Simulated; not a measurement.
# Quasi-harmonic thermodynamics of CdO (Monteponite, Fm-3m), part 2 of 4

Aim: the lattice, expansion, heat capacity and bulk modulus of CdO (Monteponite) as it warms.

Experimental results on record:
- heat capacity C_P per formula unit 43.7 J/mol/K near room temperature (given in “High-Throughput Prediction of Finite-Temperature Properties using the Quasi-Harmonic Approximation”, 2016, arXiv:1603.06924)

DFT PBEsol, scalar-relativistic, plane waves, PAW.

So far. Step 2 (A first coarse run): The start is under -0.75 GPa at this level and looks like a metal on this mesh. Step 4 (Tight relaxation): The residual pressure is -0.0018 GPa, small enough for phonons.

## 5. Phonons on strained cells, cutoff 487.2 eV, k-mesh 16×16×16

Thermal expansion follows from how the free energy of the vibrations (and of the electrons in a metal) changes with strain, so the program makes strained cells, their phonons and a fit in one run.

input.yaml reads:

```yaml
crystal:
  lattice:
    - [0.0, 2.3450557353, 2.3450557353]
    - [2.3450557353, 0.0, 2.3450557353]
    - [2.3450557353, 2.3450557353, 0.0]
  atoms:
    - { symbol: Cd, position: [0.0, 0.0, 0.0] }
    - { symbol: O, position: [0.5, 0.5, 0.5] }
kpoints:
  mp_grid: { grid: [16, 16, 16] }
hamiltonian:
  xc: pbesol
scf:
  occupations: { method: methfessel_paxton, width: 0.2 }
  lower_state_search: "off"
output:
  eigenvalues: true
phonons:
  method: dfpt
  qmesh: [2, 2, 2]
  temperatures: { t_max: 1200.0, t_step: 50 }
  thermal_expansion: {}
```

Launch:

```console
dft run input.yaml --threads 8 --pin off --max-ram 16384MiB --backend cpu --events-out ev --progress --plain --runs-dir out
```

Numbers of over 12 decimals in the logs are rounded to 6 here.

Output:

```text
[...]
Crystal: 2 atoms, lattice volume = 25.792 Å³
Basis set: ecut = 487.2 eV, 609 PW (Γ), exchange–correlation on 48×48×48 points (8 copies of the dense FFT grid, shifted against one another)
Bands: 17, of which v1, the nominal top of the filled ones, is band 13 counted from 1 (12 counted from 0)
Symmetry: 48 space group operations
[...]
k-points: 145 of 4096
[...]
SCF iter   1: F=—  HF=-8744.504995 eV  |F-HF|=—  |Δ(HF+E_count)|=         —  Δρ=1.61e-2  dr2=5.74e-2  ethr=1.77e-3  ⟨swp⟩=4.2  Hψ=10371  notcnv=0
[...]
SCF iter   8: F=-8744.490267 eV  HF=-8744.490267 eV  |F-HF|=3.64e-12  |Δ(HF+E_count)|=  7.28e-12  S|Δr|=    0.00e0  Δρ=4.20e-8  dr2=2.50e-13  ethr=1.00e-12  ⟨swp⟩=4.9  Hψ=8465  notcnv=0
SCF 1 converged in 8 iterations: F = -8744.490267 eV  dr2 = 2.50e-13
[...]
relax step   1: F+E_penalty+E_count = -8744.49026741 eV  Δ(F+E_penalty+E_count) = +0.000e0 eV  max|allowed force component| = 8.973e-30 eV/Å  Δτ_max = 0.0000 Å  (8 SCF iters, accepted)
SCF converged after 8 iterations
[...]
Free energy (F): -8744.490267 eV
[...]
Internal energy: -8744.493140 eV  (E = F + TS)
E sigma→0 (E₀):  -8744.490986 eV
Entropy (-TS):   0.002873 eV (1.436 meV/atom)
Fermi energy:    12.692495 eV
[...]
--- Stress (GPa, compression-positive) ---
       -0.006314       0.000000      -0.000000
        0.000000      -0.006314      -0.000000
       -0.000000      -0.000000      -0.006314
  P = ⅓ Tr σ = -0.0063 GPa (-0.063 kbar)
--- Band table (eV; the first three rows and the last of 145) ---
  k-point 0: bands = [... 9 lower, 6.2910, 11.2380, 11.2380, 11.2380, 12.1509, 26.9550, 29.5794, 29.5794]
  k-point 1: bands = [... 9 lower, 6.2589, 10.7567, 11.2972, 11.2972, 12.6893, 26.5645, 29.0199, 29.2140]
  k-point 2: bands = [... 9 lower, 6.1996, 10.0862, 11.4621, 11.4621, 13.5358, 25.4578, 28.3769, 28.3769]
  k-point 144: bands = [... 9 lower, 6.9101, 9.5889, 9.5889, 10.7392, 18.6215, 21.4588, 21.4588, 23.3160]
── thermal expansion: 3 new cells, 3 in all ──
thermal expansion: relaxation of cell 2
thermal expansion: relaxation of cell 3
── thermal expansion: 2 new cells, 5 in all ──
thermal expansion: relaxation of cell 4
thermal expansion: electrons of cell 4
thermal expansion: phonons of cell 4
thermal expansion: relaxation of cell 5
thermal expansion: electrons of cell 1
thermal expansion: electrons of cell 2
thermal expansion: electrons of cell 3
thermal expansion: electrons of cell 5
thermal expansion: phonons of cell 5
── thermal expansion: 7 new cells, 12 in all ──
thermal expansion: relaxation of cell 6
thermal expansion: relaxation of cell 7
thermal expansion: relaxation of cell 8
thermal expansion: relaxation of cell 9
thermal expansion: relaxation of cell 10
thermal expansion: relaxation of cell 11
thermal expansion: relaxation of cell 12
thermal expansion: electrons of cell 6
thermal expansion: electrons of cell 7
thermal expansion: electrons of cell 8
thermal expansion: electrons of cell 9
thermal expansion: electrons of cell 10
thermal expansion: electrons of cell 11
thermal expansion: electrons of cell 12
thermal expansion: phonons of cell 6
thermal expansion: phonons of cell 7
thermal expansion: phonons of cell 8
thermal expansion: phonons of cell 9
── thermal expansion: 1 new cells, 13 in all ──
thermal expansion: relaxation of cell 13
thermal expansion: electrons of cell 13
thermal expansion: phonons of cell 13
── thermal expansion: 1 new cells, 14 in all ──
thermal expansion: relaxation of cell 14
thermal expansion: electrons of cell 14
thermal expansion: phonons of cell 14
WARN: thermal expansion: vibrations_at_or_below_zero in the phonons of 2 cells: 13, 14
--- Relaxed structure (1 steps of the walk, 1 accepted, 0 SCFs on fresh bases) ---
  F+E_penalty+E_count = -8744.49026741 eV   max|allowed force component| = 8.973e-30 eV/Å
  atoms:
    - { symbol: Cd, position: [0.0, 0.0, 0.0] }
    - { symbol: O, position: [0.5, 0.5, 0.5] }
--- Thermal expansion: 14 cells in 5 rounds, 0 GPa ---
  no lower state was looked for at cell 4: scf.lower_state_search: off
  without vibrations: a 3.31647, b 3.31647, c 3.31647 Å, V 25.7936 Å³, B 145.05 GPa
  at 0 K: a 3.32453, b 3.32453, c 3.32453 Å, V 25.9821 Å³, B 141.03 GPa
  zero-point expansion: a +0.243, b +0.243, c +0.243, V +0.731 %
      T/K        a/Å        b/Å        c/Å       V/Å³ | expansion of a, b, c, V (1e-6/K)   | that of V in the mean from 25 °C | C_P, C_V (J/mol K of the cell) | B_T, B_S (GPa)
     0.00    3.32453    3.32453    3.32453    25.9821 |    0.00    0.00    0.00    0.00 |   27.76 |     0.000     0.000 |   141.03   141.03
   150.00    3.32711    3.32711    3.32711    26.0428 |   10.88   10.88   10.88   32.63 |   40.24 |    36.138    35.794 |   137.44   138.76
   298.15    3.33375    3.33375    3.33375    26.1990 |   15.26   15.26   15.26   45.77 |       - |    46.724    45.437 |   130.54   134.24
   400.00    3.33922    3.33922    3.33922    26.3281 |   16.86   16.86   16.86   50.57 |   48.38 |    49.437    47.404 |   125.30   130.67
   550.00    3.34821    3.34821    3.34821    26.5413 |   19.02   19.02   19.02   57.05 |   51.88 |    51.999    48.662 |   116.64   124.64
   700.00    3.35840    3.35840    3.35840    26.7845 |   21.67   21.67   21.67   65.01 |   55.62 |    54.320    49.247 |   106.32   117.27
   850.00    3.37028    3.37028    3.37028    27.0696 |   25.74   25.74   25.74   77.21 |   60.22 |    57.284    49.583 |    93.23   107.71
  1000.00    3.38506    3.38506    3.38506    27.4274 |   33.74   33.74   33.74  101.21 |   66.81 |    62.516    49.813 |    75.07    94.22
  1150.00    3.40756    3.40756    3.40756    27.9778 |   63.45   63.45   63.45  190.35 |   79.71 |    80.915    50.003 |    44.03    71.25
  1200.00    3.42243    3.42243    3.42243    28.3459 |  136.15  136.15  136.15  408.44 |   90.86 |   125.795    50.072 |    22.16    55.67  13 % outside the cells
  the static fit leaves 0.002 meV an atom of the energies and, of the stresses, 0.000 GPa of each cell's largest along a strain (root mean squares over the cells), whose Pulay part it has at -0.033 GPa
  vibrations' free energy: its fit leaves 0.0028 meV an atom at the most
  the electrons' free energy at temperature is in it; its fit leaves 0.0004 meV an atom at the most
  free energies summed between the sampled wave vectors
  estimated error of the fitted expansion in any direction: up to 312.092e-6/K, at 1200 K (an estimate, not a bound: it was exceeded on models of known expansion)
  by sums over the sampled wave vectors an expansion of the volume parts by up to 142.01e-6/K
  by a static energy of one degree less an expansion of the volume parts by up to 15.64e-6/K
  vibrations at or below zero in cell 13 between the wave vectors that are sampled (0.002 modes a cell, the lowest at -6.9 cm⁻¹): the cell is left out of the free energy
[...]
the FFT grids of the static calculations differ: 24 × 24 × 24, 25 × 25 × 25
  vibrations_at_or_below_zero in the phonons of 2 cells: 13, 14
```

It took 6.9 min on 8 threads of Arm Neoverse V1, shared host; peak memory 1.6 GiB; 50 min of CPU time.

This step gave:

```
pressure                                         : -0.006314 GPa
volume expansion coefficient at 298 K            : 45.77 1e-6/K
C_P at 298 K                                     : 23.36 J/mol-atom/K
entropy at 298 K                                 : 30.08 J/mol-atom/K
isothermal bulk modulus at 298 K                 : 130.5 GPa
Grüneisen parameter at 298 K                     : 2.075
volume at 298 K                                  : 13.10 Å³/atom
principal linear expansion coefficients at 298 K : 15.26, 15.26, 15.26 1e-6/K
```

Strained cells of the study; zero-point energy where phonons were solved; the pressures are stresses at a fixed cutoff and can carry an offset from the finite basis. Expansion cells, by row:

```
cell  |a| (Å)  |b| (Å)  |c| (Å)  V (Å³/atom)  E - E_lowest (meV/atom)  pressure, compression positive (GPa)  gap (eV)  zero-point energy (meV/atom)
   1    3.316    3.316    3.316         12.9                        0                                 -0.04         -                             -
   2    3.343    3.343    3.343        13.21                    3.277                                -3.315         -                             -
   3     3.29     3.29     3.29        12.59                    3.402                                 3.632         -                             -
   4    3.317    3.317    3.317         12.9                    0.001                                -0.073         -                         39.12
   5    3.333    3.333    3.333        13.09                    1.336                                -2.165         -                         37.86
   6    3.354    3.354    3.354        13.34                     6.37                                -4.524         -                         36.31
   7    3.372    3.372    3.372        13.56                    14.04                                -6.489         -                          34.9
   8    3.391    3.391    3.391        13.79                    24.51                                -8.293         -                         33.48
   9     3.41     3.41     3.41        14.02                    37.66                                -9.946         -                         32.04
  10    3.284    3.284    3.284        12.52                    5.284                                 4.587         -                             -
  11      3.3      3.3      3.3        12.71                    1.279                                 2.175         -                             -
  12    3.437    3.437    3.437        14.36                    60.96                                -12.07         -                             -
  13    3.428    3.428    3.428        14.24                    52.41                                -11.38         -                         30.65
  14    3.419    3.419    3.419        14.13                    44.75                                -10.68         -                         31.35
```

Quasi-harmonic; a, b, c are the run's own cell vectors. Expansion, by row:

```
T (K)  a (Å)  b (Å)  c (Å)  alpha (deg)  beta (deg)  gamma (deg)  cell volume (Å³/cell)  alpha_a (1e-6/K)  alpha_b (1e-6/K)  alpha_c (1e-6/K)  alpha_V (1e-6/K)  C_P (J/mol-atom/K)  C_V (J/mol-atom/K)  S (J/mol-atom/K)  B_T (GPa)  B_S (GPa)  Grueneisen  extrapolation  fit error (1e-6/K)
    0  3.325  3.325  3.325           60          60           60                  25.98                 0                 0                 0                 0                   0                   0                 0        141        141           -              0                   0
   50  3.325  3.325  3.325           60          60           60                  25.99              2.85              2.85              2.85              8.55               5.875               5.871             2.663      140.7      140.8       1.603              0                   0
  100  3.326  3.326  3.326           60          60           60                  26.01              7.55              7.55              7.55             22.66               13.44               13.38             9.236      139.4        140       1.848              0                0.01
  150  3.327  3.327  3.327           60          60           60                  26.04             10.88             10.88             10.88             32.63               18.07                17.9             15.65      137.4      138.8       1.965              0                0.03
  200  3.329  3.329  3.329           60          60           60                  26.09             12.92             12.92             12.92             38.77               20.73               20.41             21.24      135.2      137.3       2.018              0                0.03
  250  3.331  3.331  3.331           60          60           60                  26.14             14.28             14.28             14.28             42.85               22.34               21.86             26.06      132.9      135.8        2.05              0                0.03
298.1  3.334  3.334  3.334           60          60           60                   26.2             15.26             15.26             15.26             45.77               23.36               22.72             30.08      130.5      134.2       2.075              0                0.03
  300  3.334  3.334  3.334           60          60           60                   26.2             15.29             15.29             15.29             45.87               23.39               22.75             30.23      130.4      134.2       2.075              0                0.03
  350  3.336  3.336  3.336           60          60           60                  26.26             16.12             16.12             16.12             48.35               24.14               23.32             33.89      127.9      132.5       2.098              0                0.02
  400  3.339  3.339  3.339           60          60           60                  26.33             16.86             16.86             16.86             50.57               24.72                23.7             37.16      125.3      130.7       2.119              0                0.02
  450  3.342  3.342  3.342           60          60           60                   26.4             17.57             17.57             17.57              52.7               25.19               23.98              40.1      122.5      128.8       2.141              0                0.04
  500  3.345  3.345  3.345           60          60           60                  26.47             18.28             18.28             18.28             54.83               25.61               24.18             42.77      119.7      126.8       2.163              0                0.05
  550  3.348  3.348  3.348           60          60           60                  26.54             19.02             19.02             19.02             57.05                  26               24.33             45.23      116.6      124.6       2.186              0                0.07
  600  3.351  3.351  3.351           60          60           60                  26.62             19.81             19.81             19.81             59.43               26.38               24.45             47.51      113.4      122.4        2.21              0                0.08
  650  3.355  3.355  3.355           60          60           60                   26.7             20.69             20.69             20.69             62.06               26.76               24.55             49.64        110      119.9       2.236              0                0.09
  700  3.358  3.358  3.358           60          60           60                  26.78             21.67             21.67             21.67             65.01               27.16               24.62             51.63      106.3      117.3       2.264              0                0.08
  750  3.362  3.362  3.362           60          60           60                  26.87              22.8              22.8              22.8             68.41               27.59               24.69             53.52      102.3      114.4       2.295              0                0.06
  800  3.366  3.366  3.366           60          60           60                  26.97             24.13             24.13             24.13              72.4               28.08               24.74             55.32         98      111.2       2.329              0                0.03
  850   3.37   3.37   3.37           60          60           60                  27.07             25.74             25.74             25.74             77.21               28.64               24.79             57.04      93.23      107.7       2.367              0                 0.1
  900  3.375  3.375  3.375           60          60           60                  27.18             27.73             27.73             27.73             83.18               29.31               24.83             58.69      87.92      103.8        2.41              0                0.22
  950   3.38   3.38   3.38           60          60           60                   27.3             30.28             30.28             30.28             90.85               30.15               24.87              60.3      81.94      99.33        2.46              0                0.37
 1000  3.385  3.385  3.385           60          60           60                  27.43             33.74             33.74             33.74             101.2               31.26               24.91             61.87      75.07      94.22        2.52              0                 0.5
 1050  3.391  3.391  3.391           60          60           60                  27.58             38.74             38.74             38.74             116.2               32.83               24.94             63.43         67       88.2       2.593              0                0.39
 1100  3.398  3.398  3.398           60          60           60                  27.75             46.88             46.88             46.88             140.6               35.35               24.97             65.01      57.11      80.86       2.688              0                1.09
 1150  3.408  3.408  3.408           60          60           60                  27.98             63.45             63.45             63.45             190.3               40.46                  25             66.68      44.03      71.25       2.824              0               11.91
 1200  3.422  3.422  3.422           60          60           60                  28.35             136.2             136.2             136.2             408.4                62.9               25.04             68.71      22.16      55.67       3.085           0.13               312.1
```

Expansion coefficient against temperature; values in 1e-6/K:

```
temperature (K)  volume  principal 1
              0       0            0
             50    8.55         2.85
            100    22.7         7.55
            150    32.6         10.9
            200    38.8         12.9
            250    42.9         14.3
            298    45.8         15.3
            300    45.9         15.3
            350    48.4         16.1
            400    50.6         16.9
            450    52.7         17.6
            500    54.8         18.3
            550    57.0         19.0
            600    59.4         19.8
            650    62.1         20.7
            700    65.0         21.7
            750    68.4         22.8
            800    72.4         24.1
            850    77.2         25.7
            900    83.2         27.7
            950    90.8         30.3
           1000     101         33.7
           1050     116         38.7
           1100     141         46.9
           1150     190         63.5
           1200     408          136
```

At 298 K the volume expansion is 45.8 × 10⁻⁶/K and B_T is 131 GPa. The q-mesh is coarse, so this is a first estimate. The program raised the cutoff to 487.2 eV by itself: with no cutoff typed, the study takes about 1.16 times the default for its relaxations and scales it with the volume for the phonons.

[end of part 2 of 4]

[Logs are printed without paths, hosts, clocks, repeated set-up lines and the standing remarks that a program may print on its own settings, such as how far it seeks lower states.]

[Hosts, paths, dates, database ids (printed as entryN), source tags and the programs' standing remarks are cut or masked in the printed files.]

[A step with changed settings may run another functional than the one named; its input shows which.]

[Pressures of single members of a volume series are the stress at the run's cutoff; with an incomplete basis they can lie off −dE/dV of the same runs, and they are not shown converged.]
